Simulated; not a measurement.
## TiSi2 (Cmcm): mode 13 B1g against volume, fitted and tested on a withheld row

System: TiSi2 (Cmcm), 4 Si and 2 Ti in the cell. From the study “Phonons of TiSi2 (Cmcm) against volume”.

Method: DFT PBEsol, scalar-relativistic, plane waves, PAW; PAW set soft_1. Settings shared by all rows: cutoff 420 eV. These are harmonic frequencies at zero temperature: anharmonic shifts, linewidths and thermal expansion are left out. The PAW files were made for PBE; the program adapts parts of them to the functional of the run, but their partial waves stay those of PBE, an approximation that was not tested in this session. Only the zone centre was solved, so an instability at another wavevector cannot show here.

Each mode is tracked from rest by its pattern, and modes that stay within 0.3 cm⁻¹ of each other stand once; the 10 lowest of 15 levels; shape and atoms are relaxed in each cell where symmetry leaves them free; all runs use 12×12×12 k points and Methfessel-Paxton smearing of 0.2 eV.

Computed values, one withheld:

```csv
volume (Å³/atom),mode 13 B1g (cm⁻¹)
12.515,414.37
12.793,401.27
13.071,388.63
13.349,376.46
13.628,364.74
13.767,?
13.906,353.40
14.184,342.32
14.462,331.31
14.74,320.27
```

Q: Fit the rows given and predict the mode 13 B1g at volume = 13.767 Å³/atom.

**Law.** A mode obeys ln ω = const − γ ln V where its Grüneisen parameter γ is constant; over this range γ drifts, so a cubic in u = ln(V/13.767) is fitted. In symbols, ln ω = c0 + c1 u + c2 u² + c3 u³, with mode 13 B1g in cm⁻¹.

**Fit.** Least squares on 9 rows gives c0 = 5.8836, c1 = -1.5681, c2 = -1.1698 and c3 = -5.1938.

```csv
volume (Å³/atom),ln ω,computed,fit,computed − fit
12.515,6.0268,414.37,414.462,-0.092
12.793,5.9946,401.27,401.182,0.088
13.071,5.9626,388.63,388.591,0.039
13.349,5.9308,376.46,376.527,-0.067
13.628,5.8992,364.74,364.818,-0.078
13.906,5.8676,353.40,353.443,-0.043
14.184,5.8357,342.32,342.280,0.040
14.462,5.8031,331.31,331.263,0.047
14.74,5.7692,320.27,320.347,-0.077
```

At u = 0 the slope gives γ = −c1 = 1.57, and γ changes by −2 c2 = 2.34 per unit of ln V.

**Prediction.** At volume = 13.767 Å³/atom, the fit gives ln ω = 5.8836, so the law predicts 359.100 cm⁻¹. The computed value is 359.03 cm⁻¹, 0.070 below the prediction (under 0.1 % of it). The row lies between fitted rows, so this is an interpolation.

Measured cost of this study's runs, whether or not they are used above (PBEsol, TiSi2, 6 atoms, cutoff 420 eV), all on 8 threads of Arm Neoverse V2, shared host:

| run | k-mesh | runs | wall time |
| --- | --- | --- | --- |
| cell relaxation | 10×10×10 | 1 | 17 s |
| cell relaxation | 12×12×12 | 10 | 18 to 34 s each |
| DFPT phonons | 12×12×12 | 10 | 77 to 93 s each |

[Logs are printed without paths, hosts, clocks, repeated set-up lines and the standing remarks that a program may print on its own settings, such as how far it seeks lower states.]

[Hosts, paths, dates, database ids (printed as entryN), source tags and the programs' standing remarks are cut or masked in the printed files.]
